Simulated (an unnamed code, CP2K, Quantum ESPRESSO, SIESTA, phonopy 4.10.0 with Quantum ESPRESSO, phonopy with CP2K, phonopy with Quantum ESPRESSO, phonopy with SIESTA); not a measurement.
# SiC (Moissanite 3C): phonons from several programs

How far do programs and bases agree on the phonons of SiC (Moissanite 3C)?

Calculated with Quantum ESPRESSO 7.5; DFT PBE, scalar-relativistic, plane waves, SSSP efficiency pseudopotentials (first level).

## 1. The starting structure

Symmetry: F-43m, No. 216, cubic system. The conventional cell has a = 4.358 Å, b = 4.358 Å, c = 4.358 Å, α = 90.00°, β = 90.00°, γ = 90.00°. Nearest to Si lie 4 C at 1.89 Å. Nearest to C lie 4 Si at 1.89 Å. Farther neighbours are not listed.

## 2. A first look

A cheap run with smearing and empty bands tells whether the crystal has a gap, which sets the smearing width and the k meshes later on.

This step: DFT PBE, scalar-relativistic, plane waves, PAW; PAW set soft_1 (unnamed code).

Input file input.yaml:

```yaml
crystal:
  lattice:
    - [0.0, 2.179, 2.179]
    - [2.179, 0.0, 2.179]
    - [2.179, 2.179, 0.0]
  atoms:
    - { symbol: Si, position: [0.0, 0.0, 0.0] }
    - { symbol: C, position: [0.25, 0.25, 0.25] }
kpoints:
  mp_grid: { grid: [8, 8, 8] }
hamiltonian:
  xc: pbe
  pseudopotentials: { kind: paw, paw: { folder: soft_1 } }
scf:
  occupations: { method: gaussian, width: 0.1 }
output:
  forces: true
  stress: true
  eigenvalues: true
```

Command:

```
$ dft run input.yaml --threads 4 --pin off --max-ram 9216MiB --backend cpu --events-out ev --progress --plain --runs-dir out
```

Numbers of over 12 decimals in the logs are rounded to 6 here.

The program printed:

```text
Engine: dft, aarch64-unknown-linux-gnu
Pseudopotentials: kind: paw
Pseudopotential: Si, paw, valence charge 4, recommended cutoff 420 eV (normal), soft_1/Si.paw
Pseudopotential: C, paw, valence charge 4, recommended cutoff 420 eV (normal), soft_1/C.paw
Functional definition: PBE
  parameter kappa = 0.804
  parameter beta = 0.066725
  exchange = pbe_x(kappa = kappa, mu = beta*pi^2/3)
  correlation = pbe_c(beta = beta)
Crystal: 2 atoms, lattice volume = 20.692 Å³
Basis set: ecut = 420 eV, 411 PW (Γ), exchange–correlation on 48×48×48 points (8 copies of the dense FFT grid, shifted against one another)
Bands: 8, of which v1, the nominal top of the filled ones, is band 4 counted from 1 (3 counted from 0)
Symmetry: 24 space group operations
Space group: F-43m (ITA 216), of the structure as read, at distance tolerance 2.7e-5 Å
k-points: 29 of 512 (time reversal used)
[...]
E_aug_tail   = 0.000051  (compensation charges beyond the density's cutoff)
  E_ewald      = -284.783780
  E_smearing   = -0.000000  (= −TS)
  E_closure    = -0.000000  (closes the sum)
  Σ components = -887.158611   (vs F -887.158611, Δ=0.00e0)
--- Forces (eV/Å), atoms counted from 1 ---
  atom   1  Si     0.00000000    -0.00000000     0.00000000
  atom   2  C     -0.00000000     0.00000000     0.00000000
  max |Σ_I F_I| component: 7.40e-17 eV/Å
--- Stress (GPa, compression-positive) ---
        3.275902       0.000000      -0.000000
        0.000000       3.275902       0.000000
        0.000000       0.000000       3.275902
  P = ⅓ Tr σ = 3.2759 GPa (32.759 kbar)
--- Band table (eV; the first three rows and the last of 29) ---
  k-point 0: bands = ["-5.9257", "9.4826", "9.4826", "9.4826", "15.6875", "16.7877", "16.7877", "16.7877"]
  k-point 1: bands = ["-5.6212", "7.9977", "9.2813", "9.2813", "15.9374", "17.1382", "17.1382", "17.3039"]
  k-point 2: bands = ["-4.7306", "5.1882", "8.8755", "8.8755", "15.4611", "17.3879", "17.3879", "18.8171"]
  k-point 28: bands = ["-0.6762", "2.4558", "4.4919", "4.7926", "14.6899", "18.9131", "18.9344", "19.2533"]
[key lines of the parts left out:]
SCF converged after 7 iterations
Free energy (F): -887.158611 eV
Fermi energy:    10.162125 eV
```

The job ended after 0.29 s (4 threads of Arm Neoverse V2, shared host; peak memory 0.24 GiB; 0.8 s of CPU time).

Worked out from the results:

```yaml
pressure: 3.276 GPa
gap_on_the_k_mesh: 1.359 eV
volume_per_atom: 10.35 Å³
```

A gap of 1.4 eV opens on this mesh, so the crystal is taken as an insulator; the start stands at 3.3 GPa.

## 3. Relaxing the cell, Quantum ESPRESSO PBE

A level has its own equilibrium cell, which is sought here; levels that aren't relaxed below take the first one's cell. Plane waves with SSSP efficiency potentials: the basis doesn't move with the atoms and converges with the cutoff.

This step: DFT PBE, scalar-relativistic, plane waves, SSSP efficiency pseudopotentials (Quantum ESPRESSO 7.5).

Input file relax.py:

```python
import os
import numpy as np
from ase.io import read, write
from ase.calculators.espresso import Espresso, EspressoProfile
from ase.constraints import FixSymmetry
from ase.optimize import BFGS
from ase.filters import FrechetCellFilter

def calculator(label):
    return Espresso(profile=EspressoProfile(command='mpirun -n 4 pw.x -nk 4', pseudo_dir=os.path.abspath('pseudo')), directory=label,
                    pseudopotentials={'Si': 'Si.upf', 'C': 'C.upf'}, kpts=(10, 10, 10),
                    input_data=dict(ecutwfc=81.0, ecutrho=648.0, occupations='smearing', smearing='gaussian', degauss=0.002, conv_thr=1e-10,
                                    mixing_beta=0.7, electron_maxstep=200, tprnfor=True, tstress=True))

atoms = read('POSCAR')
atoms.set_constraint(FixSymmetry(atoms, symprec=1e-3))
atoms.calc = calculator('relax')
opt = BFGS(FrechetCellFilter(atoms), trajectory='relax.traj')
if not opt.run(fmax=0.002, steps=80):
    raise RuntimeError('relaxation not converged')
print('cell', atoms.cell.cellpar().round(4), 'volume per atom', round(atoms.get_volume() / len(atoms), 4))
```

Input file POSCAR:

```
Si C 
 1.0000000000000000
     0.0000000000000000    2.1789999999999998    2.1789999999999998
     2.1789999999999998    0.0000000000000000    2.1789999999999998
     2.1789999999999998    2.1789999999999998    0.0000000000000000
 Si  C  
   1   1
Direct
  0.0000000000000000  0.0000000000000000 -0.0000000000000000
  0.2500000000000000  0.2500000000000000  0.2500000000000000
```

Command:

```
$ python relax.py
```

The program printed:

```text
[clock times left out]
Step          Energy          fmax
BFGS:    0     -406.719509        0.228143
BFGS:    1     -406.721405        0.158002
BFGS:    2     -406.723188        0.002403
BFGS:    3     -406.723188        0.000019
cell [ 3.0981  3.0981  3.0981 60.     60.     60.    ] volume per atom 10.5136
```

Hardware: 4 MPI ranks.

Relaxation path:

```tsv
step	energy less that of the first step (eV)	volume (Å³)
1	0.0000	20.69
2	-0.0019	20.79
3	-0.0037	21.02
4	-0.0037	21.03
```

```tsv
conventional cell, symmetrised	before	after	change
a (Å)	4.358	4.381	+0.5 %
b (Å)	4.358	4.381	+0.5 %
c (Å)	4.358	4.381	+0.5 %
volume (Å³/atom)	10.35	10.51	+1.6 %
```

The relaxed structure:

```xyz
2
Lattice="0.0000 2.1907 2.1907 2.1907 0.0000 2.1907 2.1907 2.1907 0.0000" Properties=species:S:1:pos:R:3 pbc="T T T"
Si    0.0000    0.0000    0.0000
C     1.0954    1.0954    1.0954
```

Numbers from this step:

```yaml
volume_per_atom: 10.51 Å³
```

The cutoff is raised for this step, since the stress converges more slowly than the forces and a low one would shrink the cell.

## 4. Displaced cells, Quantum ESPRESSO PBE (own cell)

Moving one atom of a 2×2×2 supercell by 0.02 Å and reading all forces gives a row of force constants; symmetry keeps the number of cells small.

Input file forces.py:

```python
import os
import numpy as np
from ase.io import read, write
from ase.calculators.espresso import Espresso, EspressoProfile
from glob import glob

def calculator(label):
    return Espresso(profile=EspressoProfile(command='mpirun -n 4 pw.x -nk 4', pseudo_dir=os.path.abspath('pseudo')), directory=label,
                    pseudopotentials={'Si': 'Si.upf', 'C': 'C.upf'}, kpts=(5, 5, 5),
                    input_data=dict(ecutwfc=60.0, ecutrho=480.0, occupations='smearing', smearing='gaussian', degauss=0.002, conv_thr=1e-10,
                                    mixing_beta=0.7, electron_maxstep=200, tprnfor=True, tstress=False))

forces = []
for name in sorted(glob('POSCAR-*')):
    atoms = read(name, format='vasp')
    atoms.calc = calculator(name.replace('POSCAR', 'disp'))
    forces.append(atoms.get_forces())
    print(name, 'energy', round(atoms.get_potential_energy(), 6), 'eV  largest force', round(float(abs(forces[-1]).max()), 5), 'eV/A', flush=True)
np.save('forces.npy', np.array(forces))
```

Input file POSCAR:

```
Si C 
 1.0000000000000000
     0.0000000000000000    2.1907046000000006    2.1907046000000014
     2.1907046000000001    0.0000000000000000    2.1907046000000010
     2.1907046000000001    2.1907046000000006    0.0000000000000000
 Si  C  
   1   1
Direct
  0.0000000000000000 -0.0000000000000000  0.0000000000000000
  0.2499999999999999  0.2500000000000001  0.2500000000000001
```

Input file displace.py:

```python
import phonopy
from phonopy.interface.calculator import read_crystal_structure, write_supercells_with_displacements

cell, info = read_crystal_structure('POSCAR', interface_mode='vasp')
ph = phonopy.Phonopy(cell, supercell_matrix=[2, 2, 2], primitive_matrix='P')
ph.generate_displacements(distance=0.02)
write_supercells_with_displacements('vasp', ph.supercell, ph.supercells_with_displacements)
ph.save('phonopy_disp.yaml')
print(len(ph.supercells_with_displacements), 'displaced supercells of', len(ph.supercell), 'atoms')
```

Command:

```
$ python displace.py
$ python forces.py
```

The program printed:

```text
POSCAR-001 energy -3253.754401 eV  largest force 0.35636 eV/A
POSCAR-002 energy -3253.754936 eV  largest force 0.31846 eV/A
```

Hardware: 4 MPI ranks.

The largest force components lie between 0.32 and 0.36 eV/Å. The forces are taken at 60 Ry, well under the cutoff of the relaxation, so they carry a larger basis error.

## 5. From forces to phonons, Quantum ESPRESSO PBE (own cell)

Forces over shifts give the constants, symmetry fills in the rest, and the drift of the forces is removed so that the acoustic modes vanish at Γ. Only wavevectors that fit the supercell are exact.

Input file phonons.py:

```python
import numpy as np
import phonopy

ph = phonopy.load('phonopy_disp.yaml', produce_fc=False, is_nac=False)
f = np.load('forces.npy')
ph.forces = f - f.mean(axis=1, keepdims=True)
ph.produce_force_constants()
ph.symmetrize_force_constants()
ph.run_mesh([2, 2, 2], is_gamma_center=True)
for q, w, x in zip(ph.mesh.qpoints, ph.mesh.weights, ph.mesh.frequencies):
    print('q', np.round(q, 4), 'weight', w, 'THz', np.round(x, 3))
ph.run_mesh([15, 15, 15], is_gamma_center=True)
ph.run_thermal_properties(temperatures=[100, 300], cutoff_frequency=0.05)
for t, F, S, C in zip(*ph.thermal_properties.thermal_properties):
    print(f'T {t:.0f} K  F {F:.3f} kJ/mol  S {S:.3f} J/K/mol  Cv {C:.3f} J/K/mol')
```

Command:

```
$ python phonons.py
```

The program printed:

```text
q [0. 0. 0.] weight 1 THz [-0.     0.     0.    23.256 23.256 23.256]
q [-0.5  0.   0. ] weight 4 THz [ 7.744  7.744 18.013 22.437 22.437 24.392]
q [-0.5 -0.5  0. ] weight 3 THz [10.795 10.795 18.657 22.239 22.239 24.097]
T 100 K  F 20.591 kJ/mol  S 1.797 J/K/mol  Cv 4.924 J/K/mol
T 300 K  F 18.752 kJ/mol  S 17.945 J/K/mol  Cv 27.755 J/K/mol
```

Numbers from this step:

```
share of modes beyond 3i cm⁻¹ on the dense interpolated mesh       : 0
lowest frequency on the path                                       : 0 cm⁻¹
highest optical zone-centre mode (no LO-TO term)                   : 775.8 cm⁻¹
lowest optical zone-centre mode                                    : 775.8 cm⁻¹
lowest mode on the q mesh (acoustic ones at the zone centre apart) : 258.3 cm⁻¹
```

No LO-TO term; unit eigenvectors of the mass-weighted matrix. Modes at Γ, with each element's share of the kinetic energy:

```tsv
mode	frequency (cm⁻¹)	symmetry	Si %	C %
1	0.0	T2	70	30
2	0.0	T2	70	30
3	0.0	T2	70	30
4	775.8	T2	30	70
5	775.8	T2	30	70
6	775.8	T2	30	70
```

Displacements in mode 4 (775.8 cm⁻¹), the largest set to 1:
```
Si1  0.00  0.25 -0.43
C2   0.00 -0.59  1.00
```

Frequencies (cm⁻¹) at each irreducible wavevector; negative means imaginary. Frequencies by wavevector:

```tsv
q (fractions)	star	mode 1	mode 2	mode 3	mode 4	mode 5	mode 6
0 0 0	1	0	0	0	775.8	775.8	775.8
-0.5 0 0	4	258.3	258.3	600.8	748.4	748.4	813.6
-0.5 -0.5 0	3	360.1	360.1	622.3	741.8	741.8	803.8
```

Phonopy, no LO-TO term. Phonon branches along the path, in cm⁻¹:

```tsv
point	branch 1	branch 2	branch 3	branch 4	branch 5	branch 6
Γ	0	0	0	776	776	776
halfway	249	249	420	763	763	803
X	360	360	622	742	742	804
halfway	354	393	606	741	747	800
U	334	457	566	740	754	796
jump to K	334	457	566	740	754	796
halfway	198	300	438	756	773	800
Γ	0	0	0	776	776	776
halfway	178	178	406	763	763	804
L	258	258	601	748	748	814
halfway	304	396	569	746	758	798
W	382	462	542	752	752	786
halfway	371	402	592	746	748	796
X	360	360	622	742	742	804
```

The phonon branches as a text plot (rows in cm⁻¹):

```
    798 |   *************************    ************************
    764 |**********     **************************************
    730 |          ***********                       **       ***
    696 |
    662 |
    628 |           ****                                       **
    594 |          *    *                        *****       **
    560 |         *      *                     **     ***  **
    526 |        *        ****                           **
    492 |       *         **  **              *
    458 |                *  *                *         *****
    424 |      *        *    *  *                           **
    390 |              *      *  *          *         *   *****
    356 |     *    ******      *           *         *  **    ***
    322 |        **      ***      *                    *
    288 |    *  *           **  *         *        ****
    255 |      *              *  * *            *****
    221 |   * *                *         *    **
    187 |    *                  * * *       **
    153 |  *                     * *    *  *
    119 |   *                     **      *
     85 | **                        ***  *
     51 | *                          ** *
     17 |*                             *
         Γ           X  U|K            Γ         L        W     X
```

The phonon density of states has structure finer than the step of the table below, so its rows give means over 50 cm⁻¹, whole bins alone (the curve runs from -10 to 849 cm⁻¹). Peaks (cm⁻¹: height): C 751.7: 0.0561, 800.3: 0.0406; Si 335.7: 0.00889, 551.8: 0.0119, 751.7: 0.0139, 800.3: 0.00545.

Phonopy on the run's constants, 21x21x21 mesh, Gaussian sigma 6.1 cm-1. The phonon density of states by wavenumber; means over each step; values in 1/cm⁻¹/cell:

```tsv
wavenumber (cm⁻¹)	C	Si
50	5.1e-5	1.2e-4
100	2.0e-4	4.9e-4
150	4.6e-4	0.00114
200	9.0e-4	0.00239
250	0.00184	0.00543
300	0.00225	0.00768
350	0.00189	0.00794
400	0.00108	0.00466
450	9.5e-4	0.00440
500	4.7e-4	0.00272
550	5.9e-4	0.00938
600	1.0e-4	0.00285
650	0	1.7e-5
700	1.4e-5	3.5e-6
750	0.0305	0.00797
800	0.0187	0.00280
```

The lowest mode on the 2×2×2 mesh, acoustic ones at Γ apart, lies at 258 cm⁻¹.

## 6. Relaxing the cell, CP2K PBE DZVP-MOLOPT-SR-GTH

A level has its own equilibrium cell, which is sought here; levels that aren't relaxed below take the first one's cell. Gaussian orbitals (DZVP-MOLOPT-SR-GTH) carry the states and a plane-wave grid the density; both limit the forces.

This step: DFT PBE, Gaussian and plane waves, DZVP-MOLOPT-SR-GTH basis, GTH pseudopotentials (CP2K 2026.2).

Input file relax.py:

```python
import os
import numpy as np
from ase.io import read, write
from ase.units import Rydberg
from ase.calculators.cp2k import CP2K
from ase.constraints import FixSymmetry
from ase.optimize import BFGS
from ase.filters import FrechetCellFilter

INP = '''&FORCE_EVAL
 &DFT
  &XC
   &XC_FUNCTIONAL PBE
   &END
  &END
  &MGRID
   REL_CUTOFF 60
  &END
  &QS
   EPS_DEFAULT 1E-12
  &END
  &KPOINTS
   SCHEME MONKHORST-PACK 10 10 10
   GAMMA_CENTERED T
  &END
  &SCF
   EPS_SCF 2E-8
   SCF_GUESS ATOMIC
   ADDED_MOS 8
   &DIAGONALIZATION
   &END
   &MIXING
    METHOD BROYDEN_MIXING
    ALPHA 0.2
    NBUFFER 10
   &END
   &SMEAR
    METHOD FERMI_DIRAC
    ELECTRONIC_TEMPERATURE 300
   &END
  &END
 &END
&END'''

def calculator(label):
    return CP2K(command='mpirun -n 4 cp2k.psmp -s', label=label, xc=None, basis_set='DZVP-MOLOPT-SR-GTH', basis_set_file='BASIS_MOLOPT',
                potential_file='GTH_POTENTIALS', pseudo_potential='GTH-PBE', cutoff=800 * Rydberg, max_scf=200,
                stress_tensor=True, print_level='MEDIUM', inp=INP)

atoms = read('POSCAR')
atoms.set_constraint(FixSymmetry(atoms, symprec=1e-3))
atoms.calc = calculator('relax')
opt = BFGS(FrechetCellFilter(atoms), trajectory='relax.traj')
if not opt.run(fmax=0.002, steps=80):
    raise RuntimeError('relaxation not converged')
print('cell', atoms.cell.cellpar().round(4), 'volume per atom', round(atoms.get_volume() / len(atoms), 4))
```

POSCAR is that of step 4.

Command:

```
$ python relax.py
```

The program printed:

```text
[clock times left out]
Step          Energy          fmax
BFGS:    0     -262.497283        0.078688
BFGS:    1     -262.497510        0.055439
BFGS:    2     -262.497732        0.000297
cell [ 3.0922  3.0922  3.0922 60.     60.     60.    ] volume per atom 10.4538
```

Step by step:

```tsv
step	energy less that of the first step (eV)	volume (Å³)
1	0.0000	21.03
2	-0.0002	20.99
3	-0.0004	20.91
```

```tsv
conventional cell, symmetrised	before	after	change
a (Å)	4.381	4.373	-0.2 %
b (Å)	4.381	4.373	-0.2 %
c (Å)	4.381	4.373	-0.2 %
volume (Å³/atom)	10.51	10.45	-0.6 %
```

The relaxed structure:

```xyz
2
Lattice="0.0000 2.1865 2.1865 2.1865 0.0000 2.1865 2.1865 2.1865 0.0000" Properties=species:S:1:pos:R:3 pbc="T T T"
Si    0.0000    0.0000    0.0000
C     1.0933    1.0933    1.0933
```

Worked out from the results:

* volume per atom: 10.45 Å³

Its volume is 0.6 % below that of the first level.

## 7. Forces on displaced supercells, CP2K PBE DZVP-MOLOPT-SR-GTH (own cell)

Input file forces.py:

```python
import os
import numpy as np
from ase.io import read, write
from ase.units import Rydberg
from ase.calculators.cp2k import CP2K
from glob import glob

INP = '''&FORCE_EVAL
 &DFT
  &XC
   &XC_FUNCTIONAL PBE
   &END
  &END
  &MGRID
   REL_CUTOFF 60
  &END
  &QS
   EPS_DEFAULT 1E-12
  &END
  &KPOINTS
   SCHEME MONKHORST-PACK 2 2 2
   GAMMA_CENTERED T
  &END
  &SCF
   EPS_SCF 2E-8
   SCF_GUESS ATOMIC
   ADDED_MOS 32
   &DIAGONALIZATION
   &END
   &MIXING
    METHOD BROYDEN_MIXING
    ALPHA 0.2
    NBUFFER 10
   &END
   &SMEAR
    METHOD FERMI_DIRAC
    ELECTRONIC_TEMPERATURE 300
   &END
  &END
 &END
&END'''

def calculator(label):
    return CP2K(command='mpirun -n 4 cp2k.psmp -s', label=label, xc=None, basis_set='DZVP-MOLOPT-SR-GTH', basis_set_file='BASIS_MOLOPT',
                potential_file='GTH_POTENTIALS', pseudo_potential='GTH-PBE', cutoff=800 * Rydberg, max_scf=200,
                stress_tensor=False, print_level='MEDIUM', inp=INP)

forces = []
for name in sorted(glob('POSCAR-*')):
    atoms = read(name, format='vasp')
    atoms.calc = calculator(name.replace('POSCAR', 'disp'))
    forces.append(atoms.get_forces())
    print(name, 'energy', round(atoms.get_potential_energy(), 6), 'eV  largest force', round(float(abs(forces[-1]).max()), 5), 'eV/A', flush=True)
    atoms.calc.close()
np.save('forces.npy', np.array(forces))
```

Input file POSCAR:

```
Si C 
 1.0000000000000000
     0.0000000000000000    2.1865411000000003    2.1865410999999999
     2.1865410999999995    0.0000000000000000    2.1865411000000003
     2.1865410999999995    2.1865410999999999    0.0000000000000000
 Si  C  
   1   1
Direct
  0.0000000000000000  0.0000000000000000  0.0000000000000000
  0.2500000000000001  0.2500000000000000  0.2500000000000000
```

displace.py is that of step 4.

Command:

```
$ python displace.py
$ python forces.py
```

The program printed:

```text
POSCAR-001 energy -2098.967961 eV  largest force 0.36744 eV/A
POSCAR-002 energy -2098.968688 eV  largest force 0.31604 eV/A
```

Hardware: 4 MPI ranks.

Worked out from the results:

- net force left over, by displaced cell: 0, 8.00e-5 eV/Å

The largest force components lie between 0.32 and 0.37 eV/Å.

[end of part 1 of 2]

[Host names and launcher messages were left out of these logs when they were recorded.]

[Logs are printed without paths, hosts, clocks, repeated set-up lines and the standing remarks that a program may print on its own settings, such as how far it seeks lower states.]

[Hosts, paths, dates, database ids (printed as entryN), source tags and the programs' standing remarks are cut or masked in the printed files.]
